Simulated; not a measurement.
## V_Mg (0) in a 96-atom cell of MgF2 (P4_2/mnm)

Aim: the structure, spin and electronic states of V_Mg in MgF2 (P4_2/mnm) with charge 0. The model is a cell of 96 host atoms with 1 Mg taken out.

Program: an electronic-structure code. Level of theory: plane-wave PAW DFT, PBEsol; relaxation and single points of a defect supercell. Results are calculated unless marked as measured.

## (1) Starting point

The cell holds 95 atoms: 31 Mg and 64 F. Cell: a = 11.119 Å, b = 11.119 Å, c = 13.122 Å, α = 53.8°, β = 53.8°, γ = 72.3°. It derives from MgF2 (space group P4_2/mnm). Nearest the centre at fractional (0.500, 0.500, 0.500): F77 at 1.99 Å, F92 at 1.99 Å, F24 at 2.00 Å, F20 at 2.00 Å, F79 at 2.00 Å, F83 at 2.00 Å, Mg16 at 3.06 Å, Mg76 at 3.06 Å.

The host's dielectric constants go in as inputs: (2.03, 2.03, 2.06) for the electrons alone, (5.73, 5.73, 4.84) with the ions, from a response run on this crystal (DFPT, PBEsol) at that run's own cell.

The cell's shortest repeat is 11.1 Å.

## (2) Geometry, PBEsol

Random displacements of about 0.05 Å break the site symmetry at the start, so that the relaxation can reach a distorted minimum if there is one. Forces are taken at one point at (¼, ¼, ¼).

A first try with fixed occupations did not converge (80 cycles in all, 70 s). This run has a Fermi–Dirac width of 0.01 eV.

Contents of q0.relax_smeared/input.yaml:

```yaml
crystal:
  lattice:
    - [0.0, 9.27873723, 6.12728237]
    - [9.27873723, 0.0, 6.12728237]
    - [9.27873723, 9.27873723, 0.0]
  atoms:
    - { symbol: Mg, position: [0.125, 0.125, 0.125] }
    - { symbol: Mg, position: [0.375, 0.375, 0.375] }
[... 11 atom lines left out ...]
    - { symbol: Mg, position: [0.375, 0.375, 0.875] }
[... 1 atom line left out ...]
    - { symbol: Mg, position: [0.25, 0.25, 0.75] }
[... 1 atom line left out ...]
    - { symbol: F, position: [0.25, 0.25, 0.59826869] }
[... 1 atom line left out ...]
    - { symbol: F, position: [0.47326869, 0.27673131, 0.625] }
[... 1 atom line left out ...]
    - { symbol: F, position: [0.25, 0.25, 0.90173131] }
[... 1 atom line left out ...]
    - { symbol: F, position: [0.27673131, 0.47326869, 0.625] }
[... 1 atom line left out ...]
    - { symbol: Mg, position: [0.375, 0.875, 0.375] }
[... 1 atom line left out ...]
    - { symbol: Mg, position: [0.25, 0.75, 0.25] }
    - { symbol: F, position: [0.0, 0.5, 0.34826869] }
[... 1 atom line left out ...]
    - { symbol: F, position: [0.22326869, 0.52673131, 0.375] }
    - { symbol: F, position: [0.47326869, 0.77673131, 0.125] }
    - { symbol: F, position: [0.0, 0.5, 0.15173131] }
    - { symbol: F, position: [0.25, 0.75, 0.40173131] }
[... 2 atom lines left out ...]
    - { symbol: Mg, position: [0.125, 0.625, 0.625] }
[... 2 atom lines left out ...]
    - { symbol: Mg, position: [0.25, 0.75, 0.75] }
    - { symbol: F, position: [0.0, 0.5, 0.84826869] }
    - { symbol: F, position: [0.25, 0.75, 0.59826869] }
    - { symbol: F, position: [0.22326869, 0.52673131, 0.875] }
    - { symbol: F, position: [0.47326869, 0.77673131, 0.625] }
    - { symbol: F, position: [0.0, 0.5, 0.65173131] }
[... 4 atom lines left out ...]
    - { symbol: Mg, position: [0.875, 0.375, 0.375] }
[... 1 atom line left out ...]
    - { symbol: Mg, position: [0.75, 0.25, 0.25] }
    - { symbol: F, position: [0.5, 0.0, 0.34826869] }
[... 4 atom lines left out ...]
    - { symbol: F, position: [0.75, 0.25, 0.40173131] }
    - { symbol: F, position: [0.52673131, 0.22326869, 0.375] }
    - { symbol: F, position: [0.77673131, 0.47326869, 0.125] }
    - { symbol: Mg, position: [0.625, 0.125, 0.625] }
[... 2 atom lines left out ...]
    - { symbol: Mg, position: [0.75, 0.25, 0.75] }
    - { symbol: F, position: [0.5, 0.0, 0.84826869] }
    - { symbol: F, position: [0.75, 0.25, 0.59826869] }
[... 2 atom lines left out ...]
    - { symbol: F, position: [0.5, 0.0, 0.65173131] }
[... 1 atom line left out ...]
    - { symbol: F, position: [0.52673131, 0.22326869, 0.875] }
    - { symbol: F, position: [0.77673131, 0.47326869, 0.625] }
    - { symbol: Mg, position: [0.625, 0.625, 0.125] }
[... 2 atom lines left out ...]
    - { symbol: Mg, position: [0.75, 0.75, 0.25] }
    - { symbol: F, position: [0.5, 0.5, 0.34826869] }
    - { symbol: F, position: [0.75, 0.75, 0.09826869] }
    - { symbol: F, position: [0.72326869, 0.52673131, 0.375] }
[... 1 atom line left out ...]
    - { symbol: F, position: [0.5, 0.5, 0.15173131] }
    - { symbol: F, position: [0.75, 0.75, 0.40173131] }
    - { symbol: F, position: [0.52673131, 0.72326869, 0.375] }
[... 1 atom line left out ...]
    - { symbol: Mg, position: [0.625, 0.625, 0.625] }
[... 2 atom lines left out ...]
    - { symbol: F, position: [0.5, 0.5, 0.84826869] }
[... 3 atom lines left out ...]
    - { symbol: F, position: [0.5, 0.5, 0.65173131] }
[... 2 atom lines left out ...]
    - { symbol: F, position: [0.77673131, 0.97326869, 0.625] }
  host:
    repeats: [2, 2, 2]
    atoms:
      - { symbol: Mg, position: [0.25, 0.25, 0.25] }
      - { symbol: Mg, position: [0.75, 0.75, 0.75] }
      # ... 10 more atoms of the perfect host
basis:
  ecutwfc: 420
  xc_grid: 2
hamiltonian:
  xc: pbesol
  pseudopotentials: { kind: paw, paw: { folder: soft_1 }, xc_functional: pbe }
kpoints:
  mp_grid: { grid: [1, 1, 1], shift: [0.25, 0.25, 0.25] }
scf:
  occupations: { method: fermi_dirac, width: 0.01 }
  max_iter: 80
output:
  forces: true
  charged_corrections:
    epsilon: [2.03, 2.03, 2.06]
    static_epsilon: [5.73, 5.73, 4.84]
    defect_position: [0.5, 0.5, 0.5]
relax:
  f_tol: 0.02
  max_steps: 80
  random_displacement: { amplitude: 0.05, seed: 5772 }
checkpoint:
  write: "../q0.relax_smeared.run"
  compress: false
  write_wavefunctions: true
  write_every: 100000
```

On the command line:

```sh
dft run input.yaml --threads 8 --pin off --max-ram 15073MiB --backend cpu --events-out ev --progress --plain --runs-dir out
```

Numbers of over 12 decimals in the logs are rounded to 6 here.

Output:

```text
[... repeated set-up lines and file paths are left out, and long positions are rounded to six places ...]
Engine: dft, aarch64-unknown-linux-gnu
Pseudopotentials: kind: paw
Pseudopotential: Mg, paw, valence charge 10, recommended cutoff 420 eV (normal), soft_1/Mg.paw
Pseudopotential: F, paw, valence charge 7, recommended cutoff 420 eV (normal), soft_1/F.paw
Functional definition: PBEsol
  exchange = pbesol_x
  correlation = pbesol_c
Crystal: 95 atoms, lattice volume = 1055.056 Å³
Basis set: ecut = 420 eV, 20593 PW (Γ), exchange–correlation on 150×150×180 points (8 copies of the dense FFT grid, shifted against one another)
Bands: 474, of which v1, the nominal top of the filled ones, is band 379 counted from 1 (378 counted from 0)
Symmetry: 1 space group operations
k-points: 1
Non-local potential: Mg, projectors of the file, l = 0: 3, l = 1: 2, l = 2: 1
Non-local potential: F, projectors of the file, l = 0: 2, l = 1: 2, l = 2: 1
PAW form: soft (Blöchl's): semilocal exchange-correlation on the pseudo side does not see the compensation charge
PAW frozen core: Mg, regenerated for the run's functional, and the local potential with it (the file was generated under x = pbe(κ = 0.804, μ = 0.219515), c = pbe(β = 0.066725))
PAW frozen core: F, regenerated for the run's functional, and the local potential with it (the file was generated under x = pbe(κ = 0.804, μ = 0.219515), c = pbe(β = 0.066725))
PAW one-centre angular grid: Mg, 110 points (default); XC on 64 Gauss nodes
PAW one-centre angular grid: F, 110 points (default); XC on 64 Gauss nodes
Initial density: superposition of atomic densities (chi_scale 0.1, normalization cell, long waves kept (reshape's long-wave potential 0.64 eV rms))
Initial wavefunctions: pseudopotential atomic-orbital guess
Functional: x = pbesol(κ = 0.804, μ = 0.123457), c = pbesol(β = 0.046)
SCF iter   1: F=—  HF=-110684.861461 eV  |F-HF|=—  |Δ(HF+E_count)|=         —  Δρ=1.22e-1  dr2=1.16e2  ethr=3.10e-3  ⟨swp⟩=6.0  Hψ=2037  notcnv=0  defer=25
preconditioner: auto → Resta (q_TF=auto, 2.582 Å⁻¹)  ε∞=3.0  [insulator: Δε(μ)=0.102 eV  Ē_g=18.143 eV  σ=0.010 eV  W_gap=0.99  n_scr=312 (ndim 8)  ℏωp=25.8 eV  f_vac=0.009  D(μ)=2.47/eV (n_scr^D=0)  ε∞_Penn≈3.0]
SCF iter   2: F=—  HF=-110655.233739 eV  |F-HF|=—  |Δ(HF+E_count)|=    2.96e1  Δρ=5.84e-2  dr2=3.48e1  ethr=3.10e-3  ⟨swp⟩=3.0  Hψ=904  notcnv=0  defer=89
SCF iter   3: F=—  HF=-110649.708029 eV  |F-HF|=—  |Δ(HF+E_count)|=    5.53e0  Δρ=4.43e-2  dr2=2.46e1  ethr=3.10e-3  ⟨swp⟩=2.0  Hψ=746  notcnv=0  defer=89
SCF iter   4: F=—  HF=-110648.743254 eV  |F-HF|=—  |Δ(HF+E_count)|=   9.65e-1  Δρ=4.19e-2  dr2=1.56e1  ethr=3.10e-3  ⟨swp⟩=2.0  Hψ=559  notcnv=0  defer=89
SCF iter   5: F=—  HF=-110648.009548 eV  |F-HF|=—  |Δ(HF+E_count)|=   7.34e-1  Δρ=3.41e-2  dr2=8.03e0  ethr=2.06e-3  ⟨swp⟩=3.0  Hψ=783  notcnv=0  defer=89
SCF iter   6: F=—  HF=-110647.838647 eV  |F-HF|=—  |Δ(HF+E_count)|=   1.71e-1  Δρ=2.57e-2  dr2=5.95e0  ethr=1.06e-3  ⟨swp⟩=3.0  Hψ=751  notcnv=0  defer=88
SCF iter   7: F=—  HF=-110647.729138 eV  |F-HF|=—  |Δ(HF+E_count)|=   1.10e-1  Δρ=1.75e-2  dr2=2.54e0  ethr=7.85e-4  ⟨swp⟩=1.0  Hψ=386  notcnv=0  defer=88
SCF iter   8: F=—  HF=-110647.646599 eV  |F-HF|=—  |Δ(HF+E_count)|=   8.25e-2  Δρ=8.24e-3  dr2=3.86e-1  ethr=3.35e-4  ⟨swp⟩=1.0  Hψ=386  notcnv=0  defer=88
SCF iter   9: F=—  HF=-110647.619750 eV  |F-HF|=—  |Δ(HF+E_count)|=   2.68e-2  Δρ=1.01e-2  dr2=8.50e-1  ethr=5.10e-5  ⟨swp⟩=3.0  Hψ=401  notcnv=0  defer=88
SCF iter  10: F=—  HF=-110647.660722 eV  |F-HF|=—  |Δ(HF+E_count)|=   4.10e-2  Δρ=1.39e-2  dr2=1.73e0  ethr=5.10e-5  ⟨swp⟩=3.0  Hψ=591  notcnv=0  defer=88
SCF iter  11: F=—  HF=-110647.654298 eV  |F-HF|=—  |Δ(HF+E_count)|=   6.42e-3  Δρ=1.35e-2  dr2=1.38e0  ethr=5.10e-5  ⟨swp⟩=2.0  Hψ=746  notcnv=0  defer=88
SCF iter  12: F=—  HF=-110647.615537 eV  |F-HF|=—  |Δ(HF+E_count)|=   3.88e-2  Δρ=8.81e-3  dr2=5.21e-1  ethr=5.10e-5  ⟨swp⟩=1.0  Hψ=386  notcnv=0  defer=88
SCF iter  13: F=—  HF=-110647.604000 eV  |F-HF|=—  |Δ(HF+E_count)|=   1.15e-2  Δρ=5.69e-3  dr2=2.92e-1  ethr=5.10e-5  ⟨swp⟩=1.0  Hψ=386  notcnv=0  defer=88
SCF iter  14: F=—  HF=-110647.607652 eV  |F-HF|=—  |Δ(HF+E_count)|=   3.65e-3  Δρ=9.40e-3  dr2=5.03e-1  ethr=3.85e-5  ⟨swp⟩=1.0  Hψ=386  notcnv=0  defer=88
SCF iter  15: F=—  HF=-110647.598840 eV  |F-HF|=—  |Δ(HF+E_count)|=   8.81e-3  Δρ=3.80e-3  dr2=8.99e-2  ethr=3.85e-5  ⟨swp⟩=1.0  Hψ=386  notcnv=0  defer=88
SCF iter  16: F=—  HF=-110647.604917 eV  |F-HF|=—  |Δ(HF+E_count)|=   6.08e-3  Δρ=7.83e-3  dr2=3.65e-1  ethr=1.19e-5  ⟨swp⟩=1.0  Hψ=386  notcnv=0  defer=88  recentre
SCF iter  17: F=—  HF=-110647.599966 eV  |F-HF|=—  |Δ(HF+E_count)|=   4.95e-3  Δρ=4.75e-3  dr2=1.95e-1  ethr=1.19e-5  ⟨swp⟩=1.0  Hψ=386  notcnv=0  defer=88
SCF iter  18: F=—  HF=-110647.603433 eV  |F-HF|=—  |Δ(HF+E_count)|=   3.47e-3  Δρ=6.24e-3  dr2=3.38e-1  ethr=1.19e-5  ⟨swp⟩=1.0  Hψ=386  notcnv=0  defer=88
SCF iter  19: F=—  HF=-110647.598583 eV  |F-HF|=—  |Δ(HF+E_count)|=   4.85e-3  Δρ=3.80e-3  dr2=1.29e-1  ethr=1.19e-5  ⟨swp⟩=1.0  Hψ=386  notcnv=0  defer=88
SCF iter  20: F=—  HF=-110647.596506 eV  |F-HF|=—  |Δ(HF+E_count)|=   2.08e-3  Δρ=1.14e-3  dr2=1.09e-2  ethr=1.19e-5  ⟨swp⟩=1.0  Hψ=386  notcnv=0  defer=88
SCF iter  21: F=—  HF=-110647.596324 eV  |F-HF|=—  |Δ(HF+E_count)|=   1.82e-4  Δρ=6.65e-4  dr2=4.98e-3  ethr=1.44e-6  ⟨swp⟩=1.0  Hψ=386  notcnv=0  defer=88
SCF iter  22: F=—  HF=-110647.596927 eV  |F-HF|=—  |Δ(HF+E_count)|=   6.03e-4  Δρ=4.25e-4  dr2=1.06e-3  ethr=6.58e-7  ⟨swp⟩=1.0  Hψ=546  notcnv=0  defer=88
SCF iter  23: F=—  HF=-110647.596909 eV  |F-HF|=—  |Δ(HF+E_count)|=   1.87e-5  Δρ=5.46e-4  dr2=2.19e-3  ethr=1.40e-7  ⟨swp⟩=2.0  Hψ=577  notcnv=0  defer=88
SCF iter  24: F=—  HF=-110647.596876 eV  |F-HF|=—  |Δ(HF+E_count)|=   3.29e-5  Δρ=3.33e-4  dr2=7.21e-4  ethr=1.40e-7  ⟨swp⟩=1.0  Hψ=386  notcnv=0  defer=88
SCF iter  25: F=—  HF=-110647.596864 eV  |F-HF|=—  |Δ(HF+E_count)|=   1.13e-5  Δρ=2.38e-4  dr2=6.04e-4  ethr=9.51e-8  ⟨swp⟩=1.0  Hψ=386  notcnv=0  defer=88
SCF iter  26: F=—  HF=-110647.596860 eV  |F-HF|=—  |Δ(HF+E_count)|=   4.13e-6  Δρ=1.57e-4  dr2=2.92e-4  ethr=7.96e-8  ⟨swp⟩=1.0  Hψ=386  notcnv=0  defer=88
SCF iter  27: F=—  HF=-110647.596856 eV  |F-HF|=—  |Δ(HF+E_count)|=   4.34e-6  Δρ=8.17e-5  dr2=8.79e-5  ethr=3.86e-8  ⟨swp⟩=1.0  Hψ=386  notcnv=0  defer=88
SCF iter  28: F=—  HF=-110647.596854 eV  |F-HF|=—  |Δ(HF+E_count)|=   1.75e-6  Δρ=4.50e-5  dr2=3.00e-5  ethr=1.16e-8  ⟨swp⟩=1.0  Hψ=386  notcnv=0  defer=88
SCF iter  29: F=-110647.596847 eV  HF=-110647.596854 eV  |F-HF|=6.49e-6  |Δ(HF+E_count)|=   4.38e-7  Δρ=2.37e-5  dr2=7.03e-6  ethr=1.32e-9  ⟨swp⟩=2.0  Hψ=1061  notcnv=0
[...]
[... the SCF cycles and remarks between the steps are left out from here to the last step ...]
relax step   2: F+E_penalty+E_count = -110648.26823027 eV  Δ(F+E_penalty+E_count) = -6.714e-1 eV  max|allowed force component| = 1.122e0 eV/Å  Δτ_max = 0.0780 Å  (18 SCF iters, dr2 threshold 1.00e-4 eV, accepted)
relax step   3: F+E_penalty+E_count = -110648.96748320 eV  Δ(F+E_penalty+E_count) = -6.993e-1 eV  max|allowed force component| = 5.559e-2 eV/Å  Δτ_max = 0.1625 Å  (21 SCF iters, dr2 threshold 7.87e-5 eV, accepted)
relax step   4: F+E_penalty+E_count = -110648.96753265 eV  Δ(F+E_penalty+E_count) = -4.945e-5 eV  max|allowed force component| = 5.474e-2 eV/Å  Δτ_max = 0.0000 Å  (12 SCF iters, accepted)
SCF iter   1: F=—  HF=-110648.977059 eV  |F-HF|=—  |Δ(HF+E_count)|=         —  Δρ=3.20e-3  dr2=1.28e-1  ethr=7.28e-5  ⟨swp⟩=5.0  Hψ=940  notcnv=0  defer=88
SCF iter   2: F=—  HF=-110648.974711 eV  |F-HF|=—  |Δ(HF+E_count)|=   2.35e-3  Δρ=3.92e-3  dr2=8.57e-2  ethr=1.69e-5  ⟨swp⟩=2.0  Hψ=552  notcnv=0  defer=88
SCF iter   3: F=—  HF=-110648.971555 eV  |F-HF|=—  |Δ(HF+E_count)|=   3.16e-3  Δρ=1.23e-3  dr2=2.62e-2  ethr=1.13e-5  ⟨swp⟩=1.0  Hψ=386  notcnv=0  defer=88
SCF iter   4: F=—  HF=-110648.971631 eV  |F-HF|=—  |Δ(HF+E_count)|=   7.63e-5  Δρ=1.22e-3  dr2=1.98e-2  ethr=3.45e-6  ⟨swp⟩=1.0  Hψ=386  notcnv=0  defer=88
SCF iter   5: F=—  HF=-110648.971353 eV  |F-HF|=—  |Δ(HF+E_count)|=   2.79e-4  Δρ=9.57e-4  dr2=7.61e-3  ethr=2.61e-6  ⟨swp⟩=1.0  Hψ=386  notcnv=0  defer=88
SCF iter   6: F=—  HF=-110648.971215 eV  |F-HF|=—  |Δ(HF+E_count)|=   1.38e-4  Δρ=4.33e-4  dr2=2.14e-3  ethr=1.00e-6  ⟨swp⟩=1.0  Hψ=386  notcnv=0  defer=88
SCF iter   7: F=—  HF=-110648.971208 eV  |F-HF|=—  |Δ(HF+E_count)|=   6.56e-6  Δρ=3.02e-4  dr2=1.00e-3  ethr=2.82e-7  ⟨swp⟩=1.0  Hψ=386  notcnv=0  defer=88
SCF iter   8: F=—  HF=-110648.971146 eV  |F-HF|=—  |Δ(HF+E_count)|=   6.20e-5  Δρ=2.34e-4  dr2=5.82e-4  ethr=1.32e-7  ⟨swp⟩=1.0  Hψ=386  notcnv=0  defer=88
SCF iter   9: F=—  HF=-110648.971139 eV  |F-HF|=—  |Δ(HF+E_count)|=   6.99e-6  Δρ=1.86e-4  dr2=3.80e-4  ethr=7.67e-8  ⟨swp⟩=1.0  Hψ=386  notcnv=0  defer=88
SCF iter  10: F=—  HF=-110648.971129 eV  |F-HF|=—  |Δ(HF+E_count)|=   1.07e-5  Δρ=1.13e-4  dr2=1.19e-4  ethr=5.02e-8  ⟨swp⟩=1.0  Hψ=386  notcnv=0  defer=88
SCF iter  11: F=—  HF=-110648.971153 eV  |F-HF|=—  |Δ(HF+E_count)|=   2.47e-5  Δρ=8.52e-5  dr2=5.77e-5  ethr=1.57e-8  ⟨swp⟩=1.0  Hψ=386  notcnv=0  defer=88
SCF iter  12: F=—  HF=-110648.971504 eV  |F-HF|=—  |Δ(HF+E_count)|=   3.51e-4  Δρ=4.81e-5  dr2=2.40e-5  ethr=7.62e-9  ⟨swp⟩=2.0  Hψ=557  notcnv=0  defer=88
SCF iter  13: F=—  HF=-110648.971504 eV  |F-HF|=—  |Δ(HF+E_count)|=   3.56e-7  Δρ=3.91e-5  dr2=1.52e-5  ethr=3.17e-9  ⟨swp⟩=1.0  Hψ=386  notcnv=0  defer=88
SCF iter  14: F=—  HF=-110648.971504 eV  |F-HF|=—  |Δ(HF+E_count)|=   4.38e-7  Δρ=3.14e-5  dr2=8.52e-6  ethr=2.01e-9  ⟨swp⟩=1.0  Hψ=386  notcnv=0  defer=88
SCF iter  15: F=—  HF=-110648.971503 eV  |F-HF|=—  |Δ(HF+E_count)|=   4.38e-7  Δρ=2.69e-5  dr2=4.03e-6  ethr=1.12e-9  ⟨swp⟩=1.0  Hψ=386  notcnv=0  defer=88
SCF iter  16: F=—  HF=-110648.971503 eV  |F-HF|=—  |Δ(HF+E_count)|=   1.58e-7  Δρ=1.40e-5  dr2=1.68e-6  ethr=5.31e-10  ⟨swp⟩=1.0  Hψ=386  notcnv=0  defer=88
SCF iter  17: F=—  HF=-110648.971503 eV  |F-HF|=—  |Δ(HF+E_count)|=   6.41e-8  Δρ=1.05e-5  dr2=1.06e-6  ethr=2.22e-10  ⟨swp⟩=1.0  Hψ=386  notcnv=0  defer=88
SCF iter  18: F=—  HF=-110648.971503 eV  |F-HF|=—  |Δ(HF+E_count)|=   6.25e-8  Δρ=1.00e-5  dr2=9.28e-7  ethr=1.40e-10  ⟨swp⟩=1.0  Hψ=386  notcnv=0  defer=88
SCF iter  19: F=—  HF=-110648.971503 eV  |F-HF|=—  |Δ(HF+E_count)|=   2.09e-8  Δρ=4.71e-6  dr2=2.57e-7  ethr=1.22e-10  ⟨swp⟩=1.0  Hψ=386  notcnv=0  defer=88
SCF iter  20: F=—  HF=-110648.971503 eV  |F-HF|=—  |Δ(HF+E_count)|=   1.88e-8  Δρ=3.85e-6  dr2=1.19e-7  ethr=3.39e-11  ⟨swp⟩=1.0  Hψ=386  notcnv=0  defer=88
SCF iter  21: F=-110648.971503 eV  HF=-110648.971503 eV  |F-HF|=6.15e-8  |Δ(HF+E_count)|=   6.33e-9  Δρ=3.19e-6  dr2=7.62e-8  ethr=1.32e-11  ⟨swp⟩=3.0  Hψ=1117  notcnv=0
SCF 5 converged in 21 iterations: F = -110648.971503 eV  dr2 = 7.62e-8
relax step   5: F+E_penalty+E_count = -110648.97150271 eV  Δ(F+E_penalty+E_count) = -3.970e-3 eV  max|allowed force component| = 1.021e-2 eV/Å  Δτ_max = 0.0149 Å  (21 SCF iters, accepted)
NSCF: frozen V_eff on 1 k-points
the band table was solved once a step of the walk had ended and its energy, with any forces and stress, was formed, with the checks that follow a solve (1780 applications of the Hamiltonian). They found nothing against the state; [...]
SCF converged after 21 iterations
Free energy (F): -110648.971503 eV
Harris-Foulkes:  -110648.971503 eV  (|F-HF|=6.15e-8)
Internal energy: -110648.947141 eV  (E = F + TS)
E sigma→0 (E₀):  -110648.959322 eV
Entropy (-TS):   -0.024362 eV (-0.256 meV/atom)
Fermi energy:    1.972085 eV
--- Per-component energies (eV) ---
  E_band       = -13016.136424
  E_kinetic    = 14912.360951
  E_local      = -88151.009790  (includes V_loc(G=0)·N_el)
  E_nonlocal   = 11656.767660
  E_hartree    = 30953.110444
  E_xc         = -5710.486150
  E_vxc        = -7375.366740  (∫ρ·V_xc dr)
  E_paw        = -21670.946966  (= ΣΔE_a)
  E_vpaw       = -5965.146622  (= ΣTr[D̂ρ^β])
  E_aug_tail   = 0.040234  (compensation charges beyond the density's cutoff)
  E_ewald      = -52643.324585
  E_core_change = 4.541062  (= ΣΔE_core)
  E_smearing   = -0.024362  (= −TS)
  E_closure    = -0.000000  (closes the sum)
  Σ components = -110648.971503   (vs F -110648.971503, Δ=0.00e0)
--- Forces (eV/Å), atoms counted from 1 ---
  atom   1  Mg     0.00311568     0.00721143    -0.00096113
  atom   2  Mg     0.00095272    -0.00108881     0.00190563
  [... 13 atoms left out ...]
  atom  16  Mg     0.00588617    -0.00143067     0.00565569
  [... 3 atoms left out ...]
  atom  20  F      0.00276807     0.00225557     0.00015662
  [... 3 atoms left out ...]
  atom  24  F     -0.00202598     0.00414455    -0.00046547
  [... 17 atoms left out ...]
  atom  42  F     -0.00058648     0.00187299    -0.00022449
  [... 15 atoms left out ...]
  atom  58  F     -0.00006718    -0.00289360    -0.00023003
  [... 17 atoms left out ...]
  atom  76  Mg     0.00582379     0.00154282    -0.00654682
  atom  77  F     -0.00377593    -0.00531977     0.00078209
  [... 1 atom left out ...]
  atom  79  F     -0.00146246     0.00000018     0.00146075
  [... 3 atoms left out ...]
  atom  83  F     -0.00414571    -0.00113124     0.00142916
  [... 8 atoms left out ...]
  atom  92  F      0.00805496     0.00558669    -0.00169687
  [... 3 atoms left out ...]
  max |Σ_I F_I| component: 2.14e-5 eV/Å
--- Band table (eV) ---
  k-point 0: bands = ["-68.5563", "-68.5563", "-68.5462", "-68.5460", [... 466 left out ...] "17.5933", "17.6050", "17.6181", "17.6497"]
--- Relaxed structure (5 steps of the walk, 5 accepted, 0 SCFs on fresh bases) ---
  F+E_penalty+E_count = -110648.97150271 eV   max|allowed force component| = 1.021e-2 eV/Å
  atoms:
    - { symbol: Mg, position: [0.125690, 0.124513, 0.125175] }
    - { symbol: Mg, position: [0.376368, 0.375117, 0.376433] }
    [... 13 atoms left out ...]
    - { symbol: Mg, position: [0.254055, 0.252849, 0.746486] }
    [... 3 atoms left out ...]
    - { symbol: F, position: [0.468383, 0.254254, 0.638828] }
    [... 3 atoms left out ...]
    - { symbol: F, position: [0.255215, 0.467252, 0.639093] }
    [... 17 atoms left out ...]
    - { symbol: F, position: [0.246498, 0.753367, 0.598900] }
    [... 15 atoms left out ...]
    - { symbol: F, position: [0.754781, 0.245663, 0.401176] }
    [... 17 atoms left out ...]
    - { symbol: Mg, position: [0.747274, 0.746120, 0.253481] }
    - { symbol: F, position: [0.500573, 0.499293, 0.345246] }
    [... 1 atom left out ...]
    - { symbol: F, position: [0.745881, 0.531760, 0.361010] }
    [... 3 atoms left out ...]
    - { symbol: F, position: [0.532873, 0.744885, 0.361169] }
    [... 8 atoms left out ...]
    - { symbol: F, position: [0.500889, 0.499542, 0.654778] }
    [... 3 atoms left out ...]
```

Run time: 2.3 min. Hardware: 8 threads of Arm Neoverse V1, shared host; peak memory 3.1 GiB; 18 min of CPU time.

Relaxation path:

```csv
step,energy less that of the first step (eV),largest force component (eV/Å)
1,0.0000,1.3417
2,-0.6714,1.1222
3,-1.3706,0.0556
4,-1.3707,0.0547
5,-1.3747,0.0102
```

The atoms that moved most (Å, from the sites as typed, ahead of the random displacement, the mean shift of all atoms taken out):

```csv
atom,dx,dy,dz,length
F24,0.079,-0.075,-0.170,0.202
F83,0.077,-0.078,0.169,0.201
F20,-0.076,0.077,-0.169,0.200
F79,-0.079,0.074,0.168,0.200
F53,0.044,-0.031,0.012,0.055
F69,-0.043,0.030,-0.012,0.054
F29,-0.031,0.043,0.012,0.054
F45,0.031,-0.043,-0.012,0.054
```

The largest force component ends at 0.0102 eV/Å, within the tolerance of 0.02 eV/Å. The energy fell by 1.37 eV, counted from the randomly displaced start.

Neighbours of the ideal centre at the end:

```csv
atom,distance (Å)
F77,2.032
F92,2.034
F24,2.197
F83,2.198
F20,2.205
F79,2.206
Mg16,3.021
Mg76,3.023
```

[end of part 1 of 2]

[Logs are printed without paths, hosts, clocks, repeated set-up lines and the standing remarks that a program may print on its own settings, such as how far it seeks lower states.]

[Hosts, paths, dates, database ids (printed as entryN), source tags and the programs' standing remarks are cut or masked in the printed files.]

[A defect's name tells the site on which it was built; relaxed atoms can leave that site.]

[For some hosts the program warned that the k-mesh of the response run may be too coarse for force constants and the static dielectric constant; such warnings are not shown here.]
